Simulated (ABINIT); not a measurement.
## LiHF2 (C2/m): G0W0 in ABINIT against the bands in the screening

How does the gap of LiHF2 (C2/m) converge in the bands in the screening?

Program: ABINIT 10.8.3. Level of theory: PBEsol and many-body steps on it, plane waves. Results are calculated unless marked as measured.

## 1. Set-up

The structure is monoclinic, space group C2/m (No. 12). The conventional cell has a = 5.095 Å, b = 3.070 Å, c = 4.903 Å, α = 90.00°, β = 121.02°, γ = 90.00°. Nearest to Li lie 6 F at 2.00 to 2.04 Å. Nearest to H lie 2 F at 1.14 Å. Nearest to F lie 1 H at 1.14 Å and 3 Li at 2.00 to 2.04 Å. Farther neighbours and most contacts between anions are not listed.

The cell and positions are those that the Materials Project relaxed with its own functionals (PBE, PBE+U or r2SCAN), kept fixed.

## 2. Screening, 4×4×2 mesh, 17 bands, screening to 106.1 eV

This step: ABINIT 10.8.3; RPA screening on PBEsol, plane waves, norm-conserving pseudopotentials.

The RPA dielectric matrix is built and inverted for each q.

run.abi

```
acell 3*1.0 Angstrom
rprim 
  2.547496000000 -1.534899000000 0.000000000000
  2.547496000000 1.534899000000 0.000000000000
  -2.526944000000 -0.000000000000 4.201520000000
ntypat 3
znucl 3 1 9
natom 4
typat 1 2 3 3
xred 
  0.000000000000 0.000000000000 0.000000000000
  0.000000000000 0.000000000000 0.500000000000
  0.209803000000 0.209803000000 0.750702000000
  0.790197000000 0.790197000000 0.249298000000
pp_dirpath "pseudos"
pseudos "Li.upf, H.upf, F.upf"
ecut 36
ngkpt 4 4 2
nshiftk 1
shiftk 0 0 0
kptopt 1
chksymbreak 0
istwfk *1
occopt 1
irdwfk 1
optdriver 3
nband 17
ecuteps 3.9
inclvkb 2
awtr 1
symchi 1
indata_prefix "in"
outdata_prefix "out"
tmpdata_prefix "tmp"
```

Run with:

```
> OMP_NUM_THREADS=1 mpirun -n 4 abinit run.abi > log
```

What it wrote:

```text
.Version 10.8.3 of ABINIT. v10.8.2 released Aug 2026.

 Symmetries : space group C2/m (# 12); Bravais mC (1-face-center monocl.)
[... echo of the input left out ...]
== DATASET  1 ==================================================================
-   mpi_nproc: 4, omp_nthreads: 1 (-1 if OMP is not activated)

--- !DatasetInfo
iteration_state: {dtset: 1, }
dimensions: {natom: 4, nkpt: 14, mband: 17, nsppol: 1, nspinor: 1, nspden: 1, mpw: 2327, }
cutoff_energies: {ecut:  36.0, pawecutdg:  -1.0, }
electrons: {nelect:   1.80000000E+01, charge:   0.00000000E+00, occopt:   1.00000000E+00, tsmear:   1.00000000E-02, }

 SCREENING: Calculation of the susceptibility and dielectric matrices

 Based on a program developped by R.W. Godby, V. Olevano, G. Onida, and L. Reining.
 Incorporated in ABINIT by V. Olevano, G.-M. Rignanese, and M. Torrent.
.Using double precision arithmetic ; gwpc =  8

[... cell and pseudopotentials left out ...]
--------------------------------------------------------------------------------

 ==== K-mesh for the wavefunctions ====
 Number of points in the irreducible wedge :    14
[... list of points left out ...]
 Together with  4 symmetry operations and time-reversal symmetry
 yields    32 points in the full Brillouin Zone.

 ==== Q-mesh for the screening function ====
 Number of points in the irreducible wedge :    14
[... list of points left out ...]
 Together with  4 symmetry operations and time-reversal symmetry
 yields    32 points in the full Brillouin Zone.

 setmesh: FFT mesh size selected  =    20x   20x   30
          total number of points  =        12000

 vcoul_init : cutoff-mode = AUXILIARY_FUNCTION
 q-points for optical limit:   1
     1)      0.000010    0.000020    0.000030

- screening: taking advantage of time-reversal symmetry
- Maximum band index for partially occupied states nbvw = 9
- Remaining bands to be divided among processors   nbcw = 8
- Number of bands treated by each node ~2

 Number of electrons calculated from density =   18.0000; Expected =   18.0000
 average of density, n =  0.081179
 r_s =    1.4327
 omega_plasma =   27.4839 [eV]

 calculating chi0 at frequencies [eV] :
  1    0.000000E+00    0.000000E+00
  2    0.000000E+00    2.748392E+01

--------------------------------------------------------------------------------
  q-point number  1        q = ( 0.000000, 0.000000, 0.000000) [r.l.u.]
--------------------------------------------------------------------------------
[... chi0 elements left out ...]
 For q-point:  0.000010 0.000020 0.000030
  dielectric constant =   1.9668
  dielectric constant without local fields =   2.0356

  Average fulfillment of the sum rule on Im[epsilon] for q-point    1 :     14.98  [%]
[... wings left out ...]
  q-point number  2        q = ( 0.250000, 0.000000, 0.000000) [r.l.u.]
--------------------------------------------------------------------------------
[... chi0 elements left out ...]
  Average fulfillment of the sum rule on Im[epsilon] for q-point    2 :     24.22  [%]

 [... 12 further q-points ...]
```

Run time: 2.9 s. Hardware: 4 MPI ranks of Arm Neoverse V2, shared host; peak memory 0.12 GiB; 11 s of CPU time.

Numbers from this step:

```yaml
eps_infinity_with_local_fields_on_this_mesh_along_the_program_s_q_direction: 1.967
the_same_without_local_fields: 2.036
plasma_frequency: 27.48 eV
plane_waves_in_the_screening_matrix: 89
```

Local fields lower ε∞ by 3 %. On a Γ-centred mesh this coarse the value itself is usually too large, while a short band sum pulls it down.

## 3. 17 bands

The self-energy is evaluated for the states that the input lists, and the levels follow from it, in one-shot runs by the linearised quasiparticle equation.

This step: G0W0 on PBEsol, plane waves, norm-conserving pseudopotentials.

run.abi: that of step 2 with these lines changed.

```diff
@@ -25,8 +25,17 @@
 irdwfk 1
-optdriver 3
-nband 17
+optdriver 4
+nband 22
+gwcalctyp 0
+ecutsigx 36
+symsigma 1
+nkptgw 2
+kptgw 
+  0.0000000000 0.0000000000 0.5000000000
+  0.0000000000 0.0000000000 0.0000000000
+bdgw 
+  8 11
+  8 11
 ecuteps 3.9
-inclvkb 2
-awtr 1
-symchi 1
+irdscr 1
+ppmodel 1
 indata_prefix "in"
```

What it wrote:

```text
.Version 10.8.3 of ABINIT. v10.8.2 released Aug 2026.

 Symmetries : space group C2/m (# 12); Bravais mC (1-face-center monocl.)
[... echo of the input left out ...]
== DATASET  1 ==================================================================
-   mpi_nproc: 4, omp_nthreads: 1 (-1 if OMP is not activated)

--- !DatasetInfo
iteration_state: {dtset: 1, }
dimensions: {natom: 4, nkpt: 14, mband: 22, nsppol: 1, nspinor: 1, nspden: 1, mpw: 2327, }
cutoff_energies: {ecut:  36.0, pawecutdg:  -1.0, }
electrons: {nelect:   1.80000000E+01, charge:   0.00000000E+00, occopt:   1.00000000E+00, tsmear:   1.00000000E-02, }

 SIGMA: Calculation of the GW corrections

 Based on a program developped by R.W. Godby, V. Olevano, G. Onida, and L. Reining.
 Incorporated in ABINIT by V. Olevano, G.-M. Rignanese, and M. Torrent.
.Using double precision arithmetic ; gwpc =  8

[... cell and pseudopotentials left out ...]
--------------------------------------------------------------------------------

 ==== K-mesh for the wavefunctions ====
 Number of points in the irreducible wedge :    14
[... list of points left out ...]
 Together with  4 symmetry operations and time-reversal symmetry
 yields    32 points in the full Brillouin Zone.

 ==== Q-mesh for screening function ====
 Number of points in the irreducible wedge :    14
[... list of points left out ...]
 Together with  4 symmetry operations and time-reversal symmetry
 yields    32 points in the full Brillouin Zone.

 vcoul_init : cutoff-mode = AUXILIARY_FUNCTION
 q-points for optical limit:   1
     1)      0.000010    0.000020    0.000030
 setmesh: FFT mesh size selected  =    27x   27x   45
          total number of points  =        32805

 Number of electrons calculated from density =   18.0000; Expected =   18.0000
 average of density, n =  0.081179
 r_s =    1.4327
 omega_plasma =   27.4839 [eV]

 === KS Band Gaps ===
  >>>> For spin  1
   Minimum direct gap =   8.5313 [eV], located at k-point      :   0.0000  0.0000  0.0000
   Fundamental gap    =   8.4081 [eV], Top of valence bands at :   0.0000  0.0000  0.5000
                                       Bottom of conduction at :   0.0000  0.0000  0.0000
 SIGMA fundamental parameters:
 PLASMON POLE MODEL  1
 number of plane-waves for SigmaX                 2327
 number of plane-waves for SigmaC and W             89
 number of plane-waves for wavefunctions          2327
 number of bands                                    22
 number of independent spin polarizations            1
 number of spinorial components                      1
 number of k-points in IBZ                          14
 number of q-points in IBZ                          14
 number of symmetry operations                       4
 number of k-points in BZ                           32
 number of q-points in BZ                           32
 number of frequencies for dSigma/dE                 9
 frequency step for dSigma/dE [eV]                0.25
 number of omega for Sigma on real axis              0
 max omega for Sigma on real axis  [eV]           0.00
 zcut for avoiding poles [eV]                     0.10

 EPSILON^-1 parameters (SCR file):
 dimension of the eps^-1 matrix on file             89
 dimension of the eps^-1 matrix used                89
 number of plane-waves for wavefunctions          2327
 number of bands                                    17
 number of q-points in IBZ                          14
 number of frequencies                               2
 number of real frequencies                          1
 number of imag frequencies                          1

 matrix elements of self-energy operator (all in [eV])

 Perturbative Calculation

--- !SelfEnergy_ee
iteration_state: {dtset: 1, }
kpoint     : [   0.000,    0.000,    0.500, ]
spin       : 1
KS_gap     :    9.591
QP_gap     :   14.623
Delta_QP_KS:    5.032
data: !SigmaeeData |
     Band     E0 <VxcDFT>   SigX SigC(E0)      Z dSigC/dE  Sig(E)    E-E0       E
        8  -2.711 -22.449 -30.373   4.766   0.827  -0.210 -25.059  -2.610  -5.321
        9  -2.601 -22.716 -30.636   4.787   0.826  -0.211 -25.304  -2.588  -5.188
       10   6.990 -10.436  -5.691  -2.026   0.899  -0.112  -7.991   2.445   9.435
       11   9.683 -11.936  -6.668  -2.172   0.893  -0.120  -9.173   2.764  12.446

--- !SelfEnergy_ee
iteration_state: {dtset: 1, }
kpoint     : [   0.000,    0.000,    0.000, ]
spin       : 1
KS_gap     :    8.531
QP_gap     :   13.219
Delta_QP_KS:    4.688
data: !SigmaeeData |
     Band     E0 <VxcDFT>   SigX SigC(E0)      Z dSigC/dE  Sig(E)    E-E0       E
        8  -2.809 -22.503 -30.483   4.791   0.825  -0.211 -25.135  -2.632  -5.441
        9  -2.724 -23.300 -30.563   4.436   0.830  -0.205 -25.647  -2.347  -5.071
       10   5.807 -10.780  -6.129  -2.054   0.902  -0.109  -8.439   2.341   8.149
       11  10.146  -8.563  -3.435  -2.251   0.906  -0.104  -5.956   2.607  12.753

== END DATASET(S) ==============================================================
================================================================================

 -outvars: echo values of variables after computation  --------
           etotal      0.0000000000E+00
            nband          22
             nkpt          14
          spgroup          12
 [... the other variables as echoed above ...]

 Calculation completed.
```

The job ended after 2.3 s (4 MPI ranks; peak memory 0.11 GiB; 8.8 s of CPU time).

This step gave:

| Item | Value |
| --- | --- |
| G0W0 gap on the points computed | 13.22 eV |
| starting gap on the mesh | 8.408 eV |
| k of the valence top | 0, 0, 0 |
| k of the conduction bottom | 0, 0, 0 |
| Z at the valence top | 0.83 |
| Z at the conduction bottom | 0.902 |
| least direct G0W0 gap on the computed points | 13.22 eV |

The gap on the mesh goes from 8.41 eV to 13.22 eV, a correction of +4.81 eV.

## 4. Screening, 4×4×2 mesh, 22 bands, screening to 106.1 eV

This step: RPA screening on PBEsol, plane waves, norm-conserving pseudopotentials.

run.abi: that of step 3 with these lines changed.

```diff
@@ -25,17 +25,8 @@
 irdwfk 1
-optdriver 4
+optdriver 3
 nband 22
-gwcalctyp 0
-ecutsigx 36
-symsigma 1
-nkptgw 2
-kptgw 
-  0.0000000000 0.0000000000 0.5000000000
-  0.0000000000 0.0000000000 0.0000000000
-bdgw 
-  8 11
-  8 11
 ecuteps 3.9
-irdscr 1
-ppmodel 1
+inclvkb 2
+awtr 1
+symchi 1
 indata_prefix "in"
```

What it wrote:

```text
.Version 10.8.3 of ABINIT. v10.8.2 released Aug 2026.

 Symmetries : space group C2/m (# 12); Bravais mC (1-face-center monocl.)
[... echo of the input left out ...]
== DATASET  1 ==================================================================
-   mpi_nproc: 4, omp_nthreads: 1 (-1 if OMP is not activated)

--- !DatasetInfo
iteration_state: {dtset: 1, }
dimensions: {natom: 4, nkpt: 14, mband: 22, nsppol: 1, nspinor: 1, nspden: 1, mpw: 2327, }
cutoff_energies: {ecut:  36.0, pawecutdg:  -1.0, }
electrons: {nelect:   1.80000000E+01, charge:   0.00000000E+00, occopt:   1.00000000E+00, tsmear:   1.00000000E-02, }

 SCREENING: Calculation of the susceptibility and dielectric matrices

 Based on a program developped by R.W. Godby, V. Olevano, G. Onida, and L. Reining.
 Incorporated in ABINIT by V. Olevano, G.-M. Rignanese, and M. Torrent.
.Using double precision arithmetic ; gwpc =  8

[... cell and pseudopotentials left out ...]
--------------------------------------------------------------------------------

 ==== K-mesh for the wavefunctions ====
 Number of points in the irreducible wedge :    14
[... list of points left out ...]
 Together with  4 symmetry operations and time-reversal symmetry
 yields    32 points in the full Brillouin Zone.

 ==== Q-mesh for the screening function ====
 Number of points in the irreducible wedge :    14
[... list of points left out ...]
 Together with  4 symmetry operations and time-reversal symmetry
 yields    32 points in the full Brillouin Zone.

 setmesh: FFT mesh size selected  =    20x   20x   30
          total number of points  =        12000

 vcoul_init : cutoff-mode = AUXILIARY_FUNCTION
 q-points for optical limit:   1
     1)      0.000010    0.000020    0.000030

- screening: taking advantage of time-reversal symmetry
- Maximum band index for partially occupied states nbvw = 9
- Remaining bands to be divided among processors   nbcw = 13
- Number of bands treated by each node ~3

 Number of electrons calculated from density =   18.0000; Expected =   18.0000
 average of density, n =  0.081179
 r_s =    1.4327
 omega_plasma =   27.4839 [eV]

 calculating chi0 at frequencies [eV] :
  1    0.000000E+00    0.000000E+00
  2    0.000000E+00    2.748392E+01

--------------------------------------------------------------------------------
  q-point number  1        q = ( 0.000000, 0.000000, 0.000000) [r.l.u.]
--------------------------------------------------------------------------------
[... chi0 elements left out ...]
 For q-point:  0.000010 0.000020 0.000030
  dielectric constant =   2.0211
  dielectric constant without local fields =   2.1010

  Average fulfillment of the sum rule on Im[epsilon] for q-point    1 :     20.97  [%]
[... wings left out ...]
  q-point number  2        q = ( 0.250000, 0.000000, 0.000000) [r.l.u.]
--------------------------------------------------------------------------------
[... chi0 elements left out ...]
  Average fulfillment of the sum rule on Im[epsilon] for q-point    2 :     32.91  [%]

 [... 12 further q-points ...]
```

The job ended after 3.8 s (4 MPI ranks; peak memory 0.42 GiB; 15 s of CPU time).

This step gave:

- ε∞ with local fields, on this mesh, along the program's q direction: 2.021
- the same without local fields: 2.101
- plasma frequency: 27.48 eV
- plane waves in the screening matrix: 89

(Continued in part 2 of 2.)

[Paths, hosts, dates, memory and timing lines, banners, echoed tables and standing remarks are left out of the program output.]

[Logs are printed without paths, hosts, clocks, repeated set-up lines and the standing remarks that a program may print on its own settings, such as how far it seeks lower states.]

[Runs of the session that timed out or met a known fault of the program may be left out.]

[Hosts, paths, dates, database ids (printed as entryN), source tags and the programs' standing remarks are cut or masked in the printed files.]

[G0W0 gaps are taken among the corrected bands and points alone; a level outside them can change the order at an edge.]

[Where the unnamed code stands beside ABINIT at settings called matched, ABINIT's density can come from a denser mesh and the files from another edition; pairs whose starting gaps differed by over 0.03 eV were left out, so agreement reads better than it is.]
